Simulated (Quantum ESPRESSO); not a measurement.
# InP (F-43m): modes at Γ and the response to a field, part 2 of 2

Aim: the zone-centre modes of InP (F-43m).

Quantum ESPRESSO 7.5; DFT LDA, scalar-relativistic, plane waves, PseudoDojo norm-conserving pseudopotentials.

So far. Step 2 (A probe with smearing): A gap of 1.3 eV opens on this mesh, so the crystal is taken as an insulator; the start stands at -1.4 GPa. Step 4 (Self-consistent run for the response): The cell stands at 0 GPa, close enough for phonons. The relaxed cell has a = 5.823 Å (conventional setting).

The database entry behind the starting cell differs from later determinations by our own check (0.1 to 0.3 % short, probably kX units), so it need not match the best structure at ambient conditions.

**5. Linear response at Γ**

At q = 0 one unit cell holds all displacements; symmetry groups them into irreducible representations that are solved one by one. The response to a field gives ε∞ and the Born charges, which polar modes need.

ph.in

```
phonons
&inputph
   prefix = 'x'
   outdir = './tmp'
   fildyn = 'g.dyn'
   tr2_ph = 1.0d-18
   epsil = .true.
/
0.000000000000 0.000000000000 0.000000000000
```

On the command line:

```
$ OMP_NUM_THREADS=1 mpirun -n 4 ph.x -nk 4 -in ph.in > ph.out
```

The log of the run:

```text
[banners, grids, parts of the stress and lines that vanish by symmetry left out]
[banner, memory and clock lines left out]
Program PHONON v.7.5

     ./tmp/x.save/

     IMPORTANT: XC functional enforced from input :
     Exchange-correlation= PW
                           (   1   4   0   0   0   0   0)
     Any further DFT definition will be discarded
     Please, verify this is what you really want

     G-vector sticks info

     Reading collected, re-writing distributed wavefunctions in ./tmp/

     Number and degeneracy of irreps per q-point
       N         xq(1)         xq(2)         xq(3)   N irreps
       1   0.000000000   0.000000000   0.000000000       2
        3   3

     Calculation of q =    0.0000000   0.0000000   0.0000000

     phonons

     bravais-lattice index     =            0
     lattice parameter (alat)  =       7.7806  a.u.
     unit-cell volume          =     333.0592 (a.u.)^3
     number of atoms/cell      =            2
     number of atomic types    =            2
     kinetic-energy cut-off    =      77.0000  Ry
     charge density cut-off    =     308.0000  Ry
     convergence threshold     =      1.0E-18
     beta                      =       0.7000
     number of iterations used =            4
     Exchange-correlation= PW
                           (   1   4   0   0   0   0   0)

     celldm(1)=    7.78058  celldm(2)=    0.00000  celldm(3)=    0.00000
     celldm(4)=    0.00000  celldm(5)=    0.00000  celldm(6)=    0.00000

     crystal axes: (cart. coord. in units of alat)
               a(1) = ( -0.7071  0.0000  0.7071 )
               a(2) = (  0.0000  0.7071  0.7071 )
               a(3) = ( -0.7071  0.7071  0.0000 )

     reciprocal axes: (cart. coord. in units 2 pi/alat)
               b(1) = ( -0.7071 -0.7071  0.7071 )
               b(2) = (  0.7071  0.7071  0.7071 )
               b(3) = ( -0.7071  0.7071 -0.7071 )

     Atoms inside the unit cell:

     Cartesian axes

     site n.  atom      mass           positions (alat units)
        1  In    114.8180   tau(    1) = (    0.00000    0.00000    0.00000  )
        2  P      30.9738   tau(    2) = (   -0.35355    0.35355    0.35355  )

     Computing dynamical matrix for
                    q = (   0.0000000   0.0000000   0.0000000 )

     25 Sym.Ops. (with q -> -q+G )

     G cutoff =  472.2971  (  30467 G-vectors)     FFT grid: ( 45, 45, 45)
     number of k points=    60
                       cart. coord. in units 2pi/alat
        k(    1) = (  -0.0441942   0.0441942   0.0441942), wk =   0.0078125
        k(    2) = (  -0.1325825   0.1325825  -0.0441942), wk =   0.0234375
        k(    3) = (  -0.2209709   0.2209709  -0.1325825), wk =   0.0234375
        [... further k-points left out ...]

     PseudoPot. # 1 for In read from file:
     ./pseudo/In.upf
     Pseudo is Norm-conserving + core correction, Zval = 13.0
     Using radial grid of 1894 points,  6 beta functions with:
                l(1) =   0
                l(2) =   0
                l(3) =   1
                l(4) =   1
                l(5) =   2
                l(6) =   2

     PseudoPot. # 2 for P  read from file:
     ./pseudo/P.upf
     Pseudo is Norm-conserving + core correction, Zval =  5.0
     Using radial grid of 1298 points,  6 beta functions with:
                l(1) =   0
                l(2) =   0
                l(3) =   1
                l(4) =   1
                l(5) =   2
                l(6) =   2

     Mode symmetry, T_d (-43m)  point group:

     Electric field:
     Dielectric constant
     Born effective charges as d Force / d E

     Atomic displacements:
     There are    2 irreducible representations

     Representation     1      3 modes -  To be done

     Representation     2      3 modes -  To be done

     Alpha used in Ewald sum =   2.8000

     Electric Fields Calculation

      iter #   1   av.it.:   8.7
      thresh= 1.000E-02 alpha_mix =  0.700 |ddv_scf|^2 =  1.982E-07

      iter #   2   av.it.:  15.9
      thresh= 4.452E-05 alpha_mix =  0.700 |ddv_scf|^2 =  1.971E-08

      iter #   3   av.it.:  16.0
      thresh= 1.404E-05 alpha_mix =  0.700 |ddv_scf|^2 =  2.571E-10

      iter #   4   av.it.:  16.6
      thresh= 1.603E-06 alpha_mix =  0.700 |ddv_scf|^2 =  4.346E-11

      iter #   5   av.it.:  16.0
      thresh= 6.593E-07 alpha_mix =  0.700 |ddv_scf|^2 =  8.034E-13

      iter #   6   av.it.:  15.5
      thresh= 8.963E-08 alpha_mix =  0.700 |ddv_scf|^2 =  1.070E-14

      iter #   7   av.it.:  15.8
      thresh= 1.035E-08 alpha_mix =  0.700 |ddv_scf|^2 =  2.286E-16

      iter #   8   av.it.:  16.1
      thresh= 1.512E-09 alpha_mix =  0.700 |ddv_scf|^2 =  4.230E-19

     End of electric fields calculation

          Dielectric constant in cartesian axis

          (      11.530803398       0.000000000      -0.000000000 )
          (       0.000000000      11.530803398      -0.000000000 )
          (       0.000000000      -0.000000000      11.530803398 )

          Effective charges (d Force / dE) in cartesian axis without acoustic sum rule applied (asr)

           atom    1  In    Mean Z*:        2.46111
      Ex  (        2.46111       -0.00000       -0.00000 )
      Ey  (       -0.00000        2.46111        0.00000 )
      Ez  (        0.00000        0.00000        2.46111 )
           atom    2  P     Mean Z*:       -2.46212
      Ex  (       -2.46212       -0.00000        0.00000 )
      Ey  (       -0.00000       -2.46212        0.00000 )
      Ez  (        0.00000        0.00000       -2.46212 )

          Effective charges Sum: Mean:       -0.00101
             -0.00101       -0.00000        0.00000
             -0.00000       -0.00101        0.00000
             -0.00000        0.00000       -0.00101

          Effective charges (d Force / dE) in cartesian axis with asr applied:
           atom    1  In    Mean Z*:        2.46162
      E*x (        2.46162       -0.00000       -0.00000 )
      E*y (        0.00000        2.46162       -0.00000 )
      E*z (       -0.00000       -0.00000        2.46162 )
           atom    2  P     Mean Z*:       -2.46162
      E*x (       -2.46162        0.00000        0.00000 )
      E*y (       -0.00000       -2.46162        0.00000 )
      E*z (        0.00000        0.00000       -2.46162 )

     Representation #   1 modes #   1   2   3

     Self-consistent Calculation

      iter #   1   av.it.:   7.0
      thresh= 1.000E-02 alpha_mix =  0.700 |ddv_scf|^2 =  5.445E-08

      iter #   2   av.it.:  16.1
      thresh= 2.333E-05 alpha_mix =  0.700 |ddv_scf|^2 =  6.534E-09

      iter #   3   av.it.:  16.1
      thresh= 8.083E-06 alpha_mix =  0.700 |ddv_scf|^2 =  8.671E-11

      iter #   4   av.it.:  16.4
      thresh= 9.312E-07 alpha_mix =  0.700 |ddv_scf|^2 =  1.096E-11

      iter #   5   av.it.:  16.1
      thresh= 3.311E-07 alpha_mix =  0.700 |ddv_scf|^2 =  3.880E-14

      iter #   6   av.it.:  15.9
      thresh= 1.970E-08 alpha_mix =  0.700 |ddv_scf|^2 =  2.933E-16

[...]
End of self-consistent calculation

     Convergence has been achieved

     Representation #   2 modes #   4   5   6

     Self-consistent Calculation

[...]
iter #   3   av.it.:  16.1
      thresh= 7.663E-05 alpha_mix =  0.700 |ddv_scf|^2 =  4.247E-10

      iter #   4   av.it.:  16.3
      thresh= 2.061E-06 alpha_mix =  0.700 |ddv_scf|^2 =  7.952E-12

      iter #   5   av.it.:  15.4
      thresh= 2.820E-07 alpha_mix =  0.700 |ddv_scf|^2 =  7.460E-13

      iter #   6   av.it.:  16.1
      thresh= 8.637E-08 alpha_mix =  0.700 |ddv_scf|^2 =  3.716E-15

      iter #   7   av.it.:  15.6
      thresh= 6.096E-09 alpha_mix =  0.700 |ddv_scf|^2 =  1.113E-16

      iter #   8   av.it.:  16.0
      thresh= 1.055E-09 alpha_mix =  0.700 |ddv_scf|^2 =  1.718E-18

      iter #   9   av.it.:  15.8
      thresh= 1.311E-10 alpha_mix =  0.700 |ddv_scf|^2 =  6.901E-20

     End of self-consistent calculation

     Convergence has been achieved

     Number of q in the star =    1
     List of q in the star:
          1   0.000000000   0.000000000   0.000000000

          Dielectric constant in cartesian axis

          (      11.530803398       0.000000000      -0.000000000 )
          (       0.000000000      11.530803398      -0.000000000 )
          (       0.000000000      -0.000000000      11.530803398 )

          Effective charges (d Force / dE) in cartesian axis without acoustic sum rule applied (asr)

           atom    1  In    Mean Z*:        2.46111
      Ex  (        2.46111       -0.00000       -0.00000 )
      Ey  (       -0.00000        2.46111        0.00000 )
      Ez  (        0.00000        0.00000        2.46111 )
           atom    2  P     Mean Z*:       -2.46212
      Ex  (       -2.46212       -0.00000        0.00000 )
      Ey  (       -0.00000       -2.46212        0.00000 )
      Ez  (        0.00000        0.00000       -2.46212 )

          Effective charges Sum: Mean:       -0.00101
             -0.00101       -0.00000        0.00000
             -0.00000       -0.00101        0.00000
             -0.00000        0.00000       -0.00101

          Effective charges (d Force / dE) in cartesian axis with asr applied:
           atom    1  In    Mean Z*:        2.46162
      E*x (        2.46162       -0.00000       -0.00000 )
      E*y (        0.00000        2.46162       -0.00000 )
      E*z (       -0.00000       -0.00000        2.46162 )
           atom    2  P     Mean Z*:       -2.46162
      E*x (       -2.46162        0.00000        0.00000 )
      E*y (       -0.00000       -2.46162        0.00000 )
      E*z (        0.00000        0.00000       -2.46162 )

     Diagonalizing the dynamical matrix

     q = (    0.000000000   0.000000000   0.000000000 )

 **************************************************************************
     freq (    1) =       0.069023 [THz] =       2.302349 [cm-1]
     freq (    2) =       0.069023 [THz] =       2.302349 [cm-1]
     freq (    3) =       0.069023 [THz] =       2.302349 [cm-1]
     freq (    4) =       9.118278 [THz] =     304.153024 [cm-1]
     freq (    5) =       9.118278 [THz] =     304.153024 [cm-1]
     freq (    6) =       9.118278 [THz] =     304.153024 [cm-1]
 **************************************************************************

     Mode symmetry, T_d (-43m)  point group:

     freq (   1-   3) =          2.3  [cm-1]   --> T_2  G_15 P_4   I+R
     freq (   4-   6) =        304.2  [cm-1]   --> T_2  G_15 P_4   I+R
```

It took 4.9 min on 4 MPI ranks of Arm Neoverse V2, shared host.

This step gave:

```
miss of the charge sum rule                                       : 0.001010 e
largest acoustic frequency at the zone centre before the sum rule : 2.3 cm⁻¹
highest optical zone-centre mode (no LO-TO term)                  : 304.1 cm⁻¹
lowest optical zone-centre mode                                   : 304.1 cm⁻¹
mean high-frequency dielectric constant                           : 11.53
largest Born charge in size (third of the trace)                  : 2.462 e
```

Born charge (rows field, columns displacement), before the sum rule (e), principal values of the symmetric part by kind of site:

```
atom  atoms with these values    low  middle   high   mean
 In1                        1   2.46    2.46   2.46   2.46
  P2                        1  -2.46   -2.46  -2.46  -2.46
```

In full for P2:

```
-2.46  0.00  0.00
 0.00 -2.46  0.00
 0.00  0.00 -2.46
```

High-frequency dielectric tensor:

```
11.53  0.00  0.00
 0.00 11.53  0.00
 0.00  0.00 11.53
```

The acoustic modes at Γ come out as far as 2.3 cm⁻¹ from zero, where they should vanish, a small numerical error; the Born charges miss their sum rule by 0.0010 e, which is good.

**6. Zone-centre analysis**

A rigid shift of the crystal must cost nothing, but grids and finite bases break this; the acoustic sum rule is imposed before the matrix is diagonalised again. With Born charges the intensities follow, and the static dielectric tensor.

dynmat.in

```
&input
   fildyn = 'g.dyn'
   asr = 'simple'
   fileig = 'dynmat.eig'
   lperm = .true.
/
```

On the command line:

```
$ dynmat.x -in dynmat.in > dynmat.out
```

The log of the run:

```text
[banner, memory and clock lines left out]
Program DYNMAT v.7.5

     Reading Dynamical Matrix from file g.dyn
     ...Force constants read
     ...epsilon and Z* read
     A direction for q was not specified:TO-LO splitting will be absent

     Polarizability (A^3 units)
     multiply by 0.221716 for Clausius-Mossotti correction
        41.359619    0.000000    0.000000
         0.000000   41.359619   -0.000000
        -0.000000   -0.000000   41.359619

     IR activities are in (D/A)^2/amu units

# mode   [cm-1]    [THz]      IR
    1     -0.00   -0.0000    0.0000
    2     -0.00   -0.0000    0.0000
    3     -0.00   -0.0000    0.0000
    4    304.15    9.1182    5.7311
    5    304.15    9.1182    5.7311
    6    304.15    9.1182    5.7311

Electronic dielectric permittivity tensor (relative, adimensional)
        11.530803    0.000000    0.000000
         0.000000   11.530803   -0.000000
        -0.000000   -0.000000   11.530803

 ... with zone-center polar mode contributions
        14.208061   -0.000000    0.000000
         0.000000   14.208061    0.000000
         0.000000    0.000000   14.208061
```

Elapsed: 0.47 s, on 1 thread.

Read from the output:

```
mean static dielectric constant : 14.21
```

Unit eigenvectors of the mass-weighted matrix after the sum rule; no LO-TO term. Modes at Γ, with each element's share of the kinetic energy:

| mode | frequency (cm⁻¹) | symmetry | In % | P % |
| --- | --- | --- | --- | --- |
| 1 | 0.0 | acoustic | 79 | 21 |
| 2 | 0.0 | acoustic | 79 | 21 |
| 3 | 0.0 | acoustic | 79 | 21 |
| 4 | 304.2 | T2 | 21 | 79 |
| 5 | 304.2 | T2 | 21 | 79 |
| 6 | 304.2 | T2 | 21 | 79 |

Displacements in mode 6 (304.2 cm⁻¹), the largest set to 1:
```
In1 -0.27 -0.09  0.00
P2   1.00  0.34  0.00
```

Degenerate modes summed, no LO-TO term. Infrared lines, with heights relative to the strongest:

| position (cm⁻¹) | lines merged | label | IR intensity, relative |
| --- | --- | --- | --- |
| 304 | 3 | T2 | 100 |

Static dielectric tensor (ions relaxed, fixed cell):

```
14.21  0.00  0.00
 0.00 14.21  0.00
 0.00  0.00 14.21
```

The rule moves no optical mode by more than 0.1 cm⁻¹.

**7. Modes along a direction of q (1 0 0)**

A longitudinal polar mode sets up a macroscopic field that stiffens it; the term hangs on the direction from which q goes to zero.

dynmat.in

```
&input
   fildyn = 'g.dyn'
   asr = 'simple'
   fileig = 'dynmat.eig'
   q(1) = 1.0
   q(2) = 0.0
   q(3) = 0.0
/
```

On the command line:

```
$ dynmat.x -in dynmat.in > dynmat.out
```

The log of the run:

```text
[banner, memory and clock lines left out]
Program DYNMAT v.7.5

     Reading Dynamical Matrix from file g.dyn
     ...Force constants read
     ...epsilon and Z* read

     Polarizability (A^3 units)
     multiply by 0.221716 for Clausius-Mossotti correction
        41.359619    0.000000    0.000000
         0.000000   41.359619   -0.000000
        -0.000000   -0.000000   41.359619

     IR activities are in (D/A)^2/amu units

# mode   [cm-1]    [THz]      IR
    1     -0.00   -0.0000    0.0000
    2      0.00    0.0000    0.0000
    3      0.00    0.0000    0.0000
    4    304.15    9.1182    5.7311
    5    304.15    9.1182    5.7311
    6    337.62   10.1215    5.7311
```

The job ended after 0.47 s (1 thread).

Read from the output:

```yaml
highest_mode_moved_by_the_lo_to_term: 337.6 cm⁻¹
```

Zone-centre frequencies as printed; negative means imaginary. Modes:

```
mode  frequency (cm⁻¹)
   1                 0
   2                 0
   3                 0
   4             304.1
   5             304.1
   6             337.6
```

The field moves one mode, from 304 to 338 cm⁻¹; the others stay.

**8. Results**

```json
{"space group after relaxation": "F-43m", "volume per atom": "24.7 Å³", "gap on the k-mesh": "1.16 eV", "highest optical zone-centre mode (no LO-TO term)": "304.1 cm⁻¹", "highest mode moved by the LO-TO term": "337.6 cm⁻¹", "mean high-frequency dielectric constant": "11.5", "largest Born charge in size (third of the trace)": "2.46 e", "mean static dielectric constant": "14.2", "imaginary optical modes at the zone centre (no q mesh in this session)": "none"}
```

At the LDA level the optical modes of InP (F-43m) at the zone centre (no LO-TO term) lie at 304 cm⁻¹. Along the directions run, the highest mode that the macroscopic field moves lies at 338 cm⁻¹. Lattice motion raises the mean dielectric constant from 11.53 to 14.21. The Born charge of In is 2.461 e against a formal charge of +3, somewhat under it. The Lyddane-Sachs-Teller relation holds: (ωLO/ωTO)² is 1.23 and ε₀/ε∞ is 1.23. These are harmonic frequencies at zero temperature: anharmonic shifts and linewidths and thermal expansion are left out.

Calculation against experiment:

```
                   quantity  measured  LDA PseudoDojo norm-conserving, Quantum ESPRESSO
Raman mode, TO, bulk (cm⁻¹)       306                                      304 (-0.6 %)
```

Measured values from pmc:7414113 (2020).

How well it matches: The Raman mode is off by -0.6 %: good agreement. The grades are ours: good and fair within 3 and 7 % for the Raman mode. Zero-point motion and thermal expansion are not in the computed Raman mode.

[Host names and launcher messages were left out of these logs when they were recorded.]

[Logs are printed without paths, hosts, clocks, repeated set-up lines and the standing remarks that a program may print on its own settings, such as how far it seeks lower states.]

[Hosts, paths, dates, database ids (printed as entryN), source tags and the programs' standing remarks are cut or masked in the printed files.]
